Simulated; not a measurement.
# In2Se3 (layers cut from the bulk crystal): band gap by G0W0 on PBE, part 2 of 2

Wanted: the fundamental gap of In2Se3 (layers cut from the bulk crystal) with a many-body correction, and what it costs.

PBE, then G0W0 on it, plane waves, PAW. Known limits of the many-body steps: not at the basis limit; coarse mesh for a sheet; no spin-orbit coupling.

So far. Step 3 (The PBE band structure): The gap is indirect, with the least direct gap 0.23 eV higher.

### 4. The quasiparticle correction

G0W0 replaces the xc potential by the self-energy, built once from these orbitals. Only a window of levels is corrected, while the sums run over the empty bands that the input names.

This step: G0W0 on PBE, plane waves, PAW.

input.yaml

```yaml
crystal:
  lattice:
    - [3.964323945, 0.0008273117, 0.0]
    - [-1.9830464137, 3.4329536581, 0.0]
    - [0.0, 0.0, 36.1]
  atoms:
    - { symbol: Se, position: [0.3359206535, 0.6692659313, 0.4108861016] }
    - { symbol: In, position: [0.669242487, 0.335924984, 0.4484169093] }
    - { symbol: Se, position: [0.002670878, 0.002662688, 0.5] }
    - { symbol: In, position: [0.336099269, 0.669400392, 0.5515830907] }
    - { symbol: Se, position: [0.6694211025, 0.3360594447, 0.5891138984] }
  periodic: [true, true, false]
kpoints:
  mp_grid: { grid: [6, 6, 1] }
hamiltonian:
  xc: pbe
scf:
  occupations: { method: fixed }
  convergence: { dr2_threshold: 1.0e-10 }
gw:
  n_empty_bands: 798
  ecut_chi: 80.0
  qp_bands: [v2, c2]
  qp_kpoints: band_edges
  screening: { model: contour_deformation }
```

Started as:

```sh
$ dft run input.yaml --threads 3 --pin off --max-ram 92160MiB --backend cuda --events-out ev --progress --plain --runs-dir out --devices 1 --max-vram 13GiB  # rebuilt from the run's record
```

Numbers of over 12 decimals in the logs are rounded to 6 here.

Log:

```text
GPUs: using 1 of 1 available (devices: 1).
[...]
GPU FFT provider: cuFFT
GPU libraries: cuBLAS 13.8.2, cuFFT 12.4.0, cuSOLVER 12.3.4
Crystal: 5 atoms, lattice volume = 491.356 Å³
Basis set: ecut = 420 eV, 9721 PW (Γ)
Bands: 45, of which v1, the nominal top of the filled ones, is band 37 counted from 1 (36 counted from 0)
Symmetry: 2 space group operations
[...]
k-points: 20 of 36
[...]
GPU buffer pool allocated for 177147 grid points (all kernels)
[...]
SCF iter   1: F=—  HF=-27605.298367 eV  |F-HF|=—  |Δ(HF+E_count)|=         —  Δρ=6.55e-4  dr2=2.80e-3  ethr=1.77e-3  ⟨swp⟩=6.8  Hψ=3411  notcnv=0  defer=120
[...]
SCF iter  10: F=-27605.296869 eV  HF=-27605.296869 eV  |F-HF|=2.55e-11  |Δ(HF+E_count)|=  4.37e-11  Δρ=3.30e-8  dr2=6.31e-12  ethr=1.00e-12  ⟨swp⟩=3.0  Hψ=2096  notcnv=0
SCF 1 converged in 10 iterations: F = -27605.296869 eV  dr2 = 6.31e-12
[...]
the band table was solved once the SCF had ended and its energy, with any forces and stress, was formed, with the checks that follow a solve (4605 applications of the Hamiltonian). They found nothing against the state; the energy, forces and stress were not computed again (output.eigenvalues in the input reference)
[...]
G₀W₀ screening: q 1/20
[... further progress lines ...]
[...]
SCF converged after 10 iterations
Free energy (F): -27605.296869 eV
[...]
Internal energy: -27605.296869 eV  (E = F + TS)
E sigma→0 (E₀):  -27605.296869 eV
Fermi energy:    -6.157001 eV
[...]
--- Band table (eV; the first three rows and the last of 20) ---
  k-point 0: bands = [... 33 lower, -6.2915, -6.2911, -6.1994, -6.1989, -4.6428, -3.3209, -2.8535, -0.9567 (-0.9567°), ... 4 higher]
  k-point 1: bands = [... 33 lower, -7.0990, -6.6508, -6.5838, -6.1570, -3.6658, -3.3724, -1.8351, -0.9400 (-0.9400°), ... 4 higher]
  k-point 2: bands = [... 33 lower, -7.5167, -7.1035, -6.5181, -6.2919, -5.0493, -3.1065, -2.0783, -0.4147 (-0.4147°), ... 4 higher]
  k-point 19: bands = [... 33 lower, -7.9545, -7.3300, -6.4663, -6.3777, -5.6890, -3.3601, -2.2095, -0.6077, ... 4 higher]
  ° read free of the cell's end (the report's vacuum.weakly_bound_levels)
--- G₀W₀: contour deformation, 8 samples at zero and on the imaginary axis and 2 off it, 36 q-points, 798 empty bands' worth ---
  eigenvalues of the whole cell's RPA ε∞ on this k-mesh (on a slab, of 1 + 4πα/V) = 1.2234, 4.8714, 4.8717; static W/v taken at q = 0 is 0.395470
  gw.qp_kpoints: band_edges: 20 of 20 stored k-points solved, in 1 pass; an edge of the gap read off the rows below is read off those points alone
    ik  band        ε_KS         Σx   Σc(E_QP)       V_xc       Z   E_QP_lin       E_QP  E_QP is
     0    36     -6.1994   -18.0154     1.8041   -15.7962  0.6843    -6.6499    -6.6145  root
     0    37     -6.1989   -18.0156     1.8039   -15.7966  0.6844    -6.6493    -6.6139  root
     0    38     -4.6428   -11.0108    -2.7441   -14.0185  0.7137    -4.3712    -4.3791  root
     0    39     -3.3209   -10.0309    -3.6458   -14.0670  0.7188    -2.9070    -2.9306  root
     1    36     -6.5838   -17.5769     1.9501   -15.1922  0.6745    -7.0605    -7.0185  root
     1    37     -6.1570   -17.8259     1.7619   -15.6606  0.6862    -6.5915    -6.5603  root
     1    38     -3.6658   -11.4004    -3.2611   -15.0002  0.7006    -3.3119    -3.3270  root
     1    39     -3.3724   -10.3144    -3.6278   -14.2886  0.7053    -3.0107    -3.0261  root
     2    36     -6.5181   -17.2113     2.0148   -14.7591  0.6720    -6.9942    -6.9556  root
     2    37     -6.2919   -17.7604     1.8061   -15.5410  0.6844    -6.7352    -6.7053  root
     2    38     -5.0493   -10.2239    -2.9391   -13.3838  0.7132    -4.8234    -4.8285  root
     2    39     -3.1065   -10.3900    -3.8373   -14.6068  0.6972    -2.7056    -2.7270  root
     3    36     -6.4664   -17.3699     1.9997   -14.9346  0.6724    -6.9399    -6.9019  root
     3    37     -6.3776   -17.7533     1.8369   -15.4985  0.6824    -6.8262    -6.7955  root
     3    38     -5.6889   -10.5577    -2.5303   -13.2554  0.7112    -5.5189    -5.5215  root
     3    39     -3.3600    -9.7523    -3.7867   -13.8885  0.7034    -2.9925    -3.0105  root
     4    36     -6.5842   -17.5768     1.9501   -15.1920  0.6745    -7.0608    -7.0189  root
     4    37     -6.1572   -17.8254     1.7620   -15.6600  0.6862    -6.5918    -6.5606  root
     4    38     -3.6650   -11.4004    -3.2613   -15.0006  0.7006    -3.3111    -3.3262  root
     4    39     -3.3731   -10.3146    -3.6277   -14.2885  0.7053    -3.0114    -3.0268  root
     5    36     -6.9018   -17.0643     2.0484   -14.5754  0.6688    -7.3811    -7.3423  root
     5    37     -6.3473   -17.3410     1.9167   -14.9974  0.6785    -6.8085    -6.7741  root
     5    38     -3.7912   -11.2013    -3.3167   -14.8259  0.6984    -3.4712    -3.4834  root
     5    39     -3.2132   -11.0020    -3.7070   -15.0842  0.6954    -2.8175    -2.8380  root
     6    36     -7.0577   -16.7594     2.0820   -14.2400  0.6706    -7.5403    -7.4950  root
     6    37     -6.4504   -17.4668     1.9426   -15.0942  0.6765    -6.9159    -6.8803  root
     6    38     -4.5935   -11.0381    -2.9058   -14.1946  0.7062    -4.3358    -4.3428  root
     6    39     -3.1855   -10.6502    -3.7430   -14.7531  0.6924    -2.8072    -2.8257  root
     7    36     -7.0575   -16.7594     2.0820   -14.2400  0.6706    -7.5401    -7.4948  root
     7    37     -6.4505   -17.4667     1.9427   -15.0941  0.6765    -6.9160    -6.8804  root
     7    38     -4.5933   -11.0375    -2.9061   -14.1943  0.7062    -4.3356    -4.3426  root
     7    39     -3.1855   -10.6508    -3.7430   -14.7537  0.6925    -2.8071    -2.8256  root
     8    36     -6.9017   -17.0642     2.0484   -14.5752  0.6688    -7.3811    -7.3422  root
     8    37     -6.3473   -17.3409     1.9168   -14.9973  0.6785    -6.8085    -6.7741  root
     8    38     -3.7905   -11.2009    -3.3171   -14.8259  0.6984    -3.4704    -3.4826  root
     8    39     -3.2136   -11.0024    -3.7068   -15.0843  0.6954    -2.8179    -2.8384  root
     9    36     -6.5839   -17.5769     1.9501   -15.1922  0.6745    -7.0605    -7.0186  root
     9    37     -6.1571   -17.8257     1.7619   -15.6604  0.6862    -6.5916    -6.5604  root
     9    38     -3.6656   -11.4004    -3.2612   -15.0003  0.7006    -3.3116    -3.3268  root
     9    39     -3.3726   -10.3145    -3.6278   -14.2886  0.7053    -3.0109    -3.0263  root
[...]
17    36     -7.0576   -16.7592     2.0820   -14.2399  0.6706    -7.5402    -7.4950  root
    17    37     -6.4502   -17.4671     1.9425   -15.0947  0.6765    -6.9156    -6.8801  root
    17    38     -4.5942   -11.0380    -2.9055   -14.1941  0.7062    -4.3366    -4.3436  root
    17    39     -3.1854   -10.6500    -3.7431   -14.7530  0.6925    -2.8070    -2.8255  root
    18    36     -7.0577   -16.7593     2.0820   -14.2400  0.6706    -7.5403    -7.4950  root
    18    37     -6.4503   -17.4669     1.9426   -15.0944  0.6765    -6.9158    -6.8802  root
    18    38     -4.5937   -11.0382    -2.9057   -14.1945  0.7062    -4.3361    -4.3431  root
    18    39     -3.1855   -10.6500    -3.7431   -14.7530  0.6925    -2.8071    -2.8256  root
    19    36     -6.4663   -17.3700     1.9996   -14.9348  0.6724    -6.9398    -6.9019  root
    19    37     -6.3777   -17.7532     1.8370   -15.4983  0.6824    -6.8262    -6.7956  root
    19    38     -5.6890   -10.5577    -2.5302   -13.2553  0.7112    -5.5190    -5.5216  root
    19    39     -3.3601    -9.7522    -3.7867   -13.8884  0.7034    -2.9926    -3.0106  root
```

It took 4.3 min on 1 × NVIDIA H100 80GB HBM3 (shared by 6 runs) with 3 threads of AMD EPYC 7R13 (Zen 3), shared host; peak memory 6.3 GiB; 8.1 min of CPU time.

This step gave:

- bands summed: 835
- plane waves in the screening matrix: 767
- q-points in the mesh: 36
- G0W0 gap on the mesh: 1.038 eV
- k of the valence top: 0, 0.1667, 0
- k of the conduction bottom: -0.5, 0, 0
- starting gap on the mesh: 0.4677 eV
- Z at the valence top: 0.6862
- Z at the conduction bottom: 0.7112
- least direct G0W0 gap on the computed points: 1.274 eV

The gap on the mesh goes from 0.47 eV to 1.04 eV, a correction of +0.57 eV. Between the two edge states, bare exchange in place of the xc potential would open the gap by 4.86 eV, and correlation takes back 4.29 eV.

Limits: finite bands, cutoff and mesh; coarse mesh for a sheet; no spin-orbit coupling. v1 is the top filled band, c1 the lowest empty one. Levels before and after the correction, in eV, zero at the valence-band top of each column:

```csv
,conduction bottom,valence top
Kohn-Sham,0.47,0.00
G0W0,1.04,0.00
```

```csv
,level,occupation,energy (eV)
Kohn-Sham,(0 0.167 0) v2,2,-0.427
Kohn-Sham,(0 0.167 0) v1,2,0.000
Kohn-Sham,(0 0.167 0) c1,0,2.491
Kohn-Sham,(0 0.167 0) c2,0,2.785
Kohn-Sham,(-0.5 0 0) v2,2,-0.309
Kohn-Sham,(-0.5 0 0) v1,2,-0.221
Kohn-Sham,(-0.5 0 0) c1,0,0.468
Kohn-Sham,(-0.5 0 0) c2,0,2.797
G0W0,(0 0.167 0) v2,2,-0.458
G0W0,(0 0.167 0) v1,2,0.000
G0W0,(0 0.167 0) c1,0,3.233
G0W0,(0 0.167 0) c2,0,3.534
G0W0,(-0.5 0 0) v2,2,-0.341
G0W0,(-0.5 0 0) v1,2,-0.236
G0W0,(-0.5 0 0) c1,0,1.038
G0W0,(-0.5 0 0) c2,0,3.549
```

The parts of the quasiparticle energy at the two band edges (eV; QP = start + Σx + Σc − Vxc):

```csv
run,edge,start,Σx,Σc,Vxc,Z,QP
G0W0,valence top,-6.16,-17.83,1.76,-15.66,0.69,-6.56
G0W0,conduction bottom,-5.69,-10.56,-2.53,-13.26,0.71,-5.52
```

The mesh misses an edge: the PBE gap is 0.47 eV on it and 0.46 eV over path and its own mesh together. Taking the shift of +0.57 eV as rigid gives 1.03 eV for the zone.

### 5. Spin-orbit coupling

The many-body steps leave out spin-orbit coupling, so its effect is taken from a two-component run, with twice the bands.

This step: DFT, PBE with spin-orbit coupling, plane waves, PAW.

input.yaml, the sections that differ from step 4:

```yaml
kpoints:
  mp_grid: { grid: [6, 6, 1] }
  band_path:
    path:
      - [0, 0, 0]
      - [0.5, 0, 0]
      - [0.3333333333333, 0.3333333333333, 0]
      - [0, 0, 0]
    npoints: 10
scf:
  occupations: { method: fermi_dirac, width: 0.02 }
  n_extra_bands: 10
magnetization:
  noncollinear: true
  spin_orbit: true
output:
  eigenvalues: true
  forces: true
  stress: true
# crystal, hamiltonian: as in step 4
# gw: removed
```

Log:

```text
[...]
GPUs: using 1 of 1 available (devices: 1).
[...]
non-collinear run that drives no moment, with spin-orbit: no starting moment large enough to seed its density (crystal.atoms[].spin), no starting occupations that ask for one, no magnetisation constraint and no magnetic field, so the semilocal B_xc is pinned to zero
[...]
GPU FFT provider: cuFFT
GPU libraries: cuBLAS 13.8.2, cuFFT 12.4.0, cuSOLVER 12.3.4
Crystal: 5 atoms, lattice volume = 491.356 Å³
Basis set: ecut = 420 eV, 9721 PW (Γ), exchange–correlation on 54×54×486 points (8 copies of the dense FFT grid, shifted against one another)
Bands: 84, of which v1, the nominal top of the filled ones, is band 74 counted from 1 (73 counted from 0)
Symmetry: 2 space group operations + 2 with time reversal
[...]
k-points: 20 of 36
Projection manifold: j_resolved (fully-relativistic pseudo-atomic orbitals)
[...]
GPU buffer pool allocated for 177147 grid points (all kernels)
[...]
SCF iter   1: F=—  HF=-27610.358846 eV  |F-HF|=—  |Δ(HF+E_count)|=         —  Δρ=1.71e-2  dr2=2.60e0  dr2_m=0.00e0 (ungated)  ethr=3.10e-3  |M|=0.00e0 ∫|m|=0.00e0 μB  |m|>n=0.0e0 m-floor=0.0e0 τ_xc=0.0e0  β_m=0.30  ⟨swp⟩=12.7  Hψ=5494  notcnv=0
[...]
spin=Noncollinear: Resta preconditioning applied to the charge; magnetization (m_x, m_y, m_z) channels mix plain (no charge-response kernel on spin).
[...]
SCF converged after 9 iterations
Magnetization: |M| = 0.0000 μB,  M = (+0.0000, +0.0000, +0.0000) μB
Absolute magnetization: 0.0000 μB (∫|m|)
  site 0: m = (+0.0000, +0.0000, +0.0000) μB, |m| = 0.0000 μB  (R = 1.10 Å)
  site 1: m = (+0.0000, +0.0000, +0.0000) μB, |m| = 0.0000 μB  (R = 1.10 Å)
  site 2: m = (+0.0000, +0.0000, +0.0000) μB, |m| = 0.0000 μB  (R = 1.22 Å)
  site 3: m = (+0.0000, +0.0000, +0.0000) μB, |m| = 0.0000 μB  (R = 1.10 Å)
  site 4: m = (+0.0000, +0.0000, +0.0000) μB, |m| = 0.0000 μB  (R = 1.10 Å)
Free energy (F): -27609.633257 eV
[...]
Internal energy: -27609.633254 eV  (E = F + TS)
E sigma→0 (E₀):  -27609.633256 eV
Entropy (-TS):   -0.000003 eV (-0.001 meV/atom)
Fermi energy:    -5.880986 eV
[...]
--- Forces (eV/Å), atoms counted from 1 ---
  atom   1  Se     0.00008082     0.00009853    -0.10284902
  atom   2  In     0.00012344     0.00011642    -0.06430729
  atom   3  Se     0.00000000     0.00000000     0.00000000
  atom   4  In    -0.00012344    -0.00011642     0.06430729
  atom   5  Se    -0.00008082    -0.00009853     0.10284902
  max |Σ_I F_I| component: 1.36e-20 eV/Å
--- 2D stress c σ (N/m, compression-positive) ---
        1.710480       0.001172       0.000000
        0.001172       1.708225       0.000000
        0.000000       0.000000       0.000000
  P = ½ c Tr σ = 1.7094 N/m
--- Band table (eV; the first three rows and the last of 20) ---
  k-point 0: bands = [... 70 lower, -6.1447, -6.1447, -6.0622, -6.0622, -4.6266, -4.6266, -3.3142, -3.3142, ... 6 higher]
  k-point 1: bands = [... 70 lower, -6.5046, -6.5046, -6.1406, -6.1406, -3.6575, -3.6575, -3.3678, -3.3678, ... 6 higher]
  k-point 2: bands = [... 70 lower, -6.5540, -6.5540, -6.2446, -6.2446, -5.0436, -5.0436, -3.0977, -3.0977, ... 6 higher]
  k-point 19: bands = [... 70 lower, -6.5530, -6.5530, -6.2899, -6.2899, -5.6803, -5.6803, -3.3502, -3.3502, ... 6 higher]
```

Elapsed: 19 s, on 1 × NVIDIA H100 80GB HBM3 (shared by 6 runs) with 3 threads; peak memory 2 GiB; 42 s of CPU time.

Numbers from this step:

| Property | Result |
| --- | --- |
| filled bands | 74 |
| gap | 0.3816 eV |
| valence top at | Γ |
| conduction bottom at | M |
| least direct gap | 0.6094 eV |
| cell height | 36.1 Å |
| thickness between outer atoms | 6.434 Å |
| ionisation potential (top face) | 6.062 eV |
| electron affinity (top face) | 5.681 eV |

The gap stands −0.08 eV against PBE, and the valence top moves to Γ.

With spin-orbit coupling the PBE gap goes from 0.463 eV to 0.382 eV, a change of −0.082 eV, read at the same corners and edge points and on the mesh. Added to the G0W0 gap, 1.034 eV (1.038 eV on the mesh, less 0.004 eV for edges off it), it gives 0.952 eV.

### 6. Results

```json
{"PBE gap": "0.46 eV, indirect", "G0W0 gap on the mesh": "1.04 eV, from k = (0.000, 0.167, 0.000) to k = (-0.500, 0.000, 0.000)", "G0W0 gap over the zone (rigid shift)": "1.03 eV", "with the spin-orbit change": "0.95 eV", "GW settings": "6×6×1 mesh, 798 empty bands, screening to 80 eV", "known limits": "not at the basis limit; coarse mesh for a sheet"}
```

What this shows: G0W0 changes the gap by +0.57 eV, from 0.47 eV to 1.04 eV on the mesh: the valence edge shifts by −0.40 eV and the conduction edge by +0.17 eV on the run's own scale; in a sheet such absolute shifts are far from their band limit. Z is 0.69 and 0.71 at the edges. The GW step took 4.3 min, about 19 times the 14 s of the PBE step. Bands and cutoff are finite, so the gap is not at the basis limit. The miss can reach some tenths of an eV and take either sign; the mesh is an error of its own. The coupling also moves a band edge to another k point, so its change of the gap does not carry over to G0W0 exactly. The mesh in the plane is coarse for a sheet; gap and any exciton binding can still move on denser ones.

[Paths, hosts, dates, memory and timing lines, banners, echoed tables and standing remarks are left out of the program output.]

[Logs are printed without paths, hosts, clocks, repeated set-up lines and the standing remarks that a program may print on its own settings, such as how far it seeks lower states.]

[Runs of the session that timed out or met a known fault of the program may be left out.]

[Cells called generated may have been cut or substituted from an entry of the Crystallography Open Database or the Materials Project.]

[Hosts, paths, dates, database ids (printed as entryN), source tags and the programs' standing remarks are cut or masked in the printed files.]
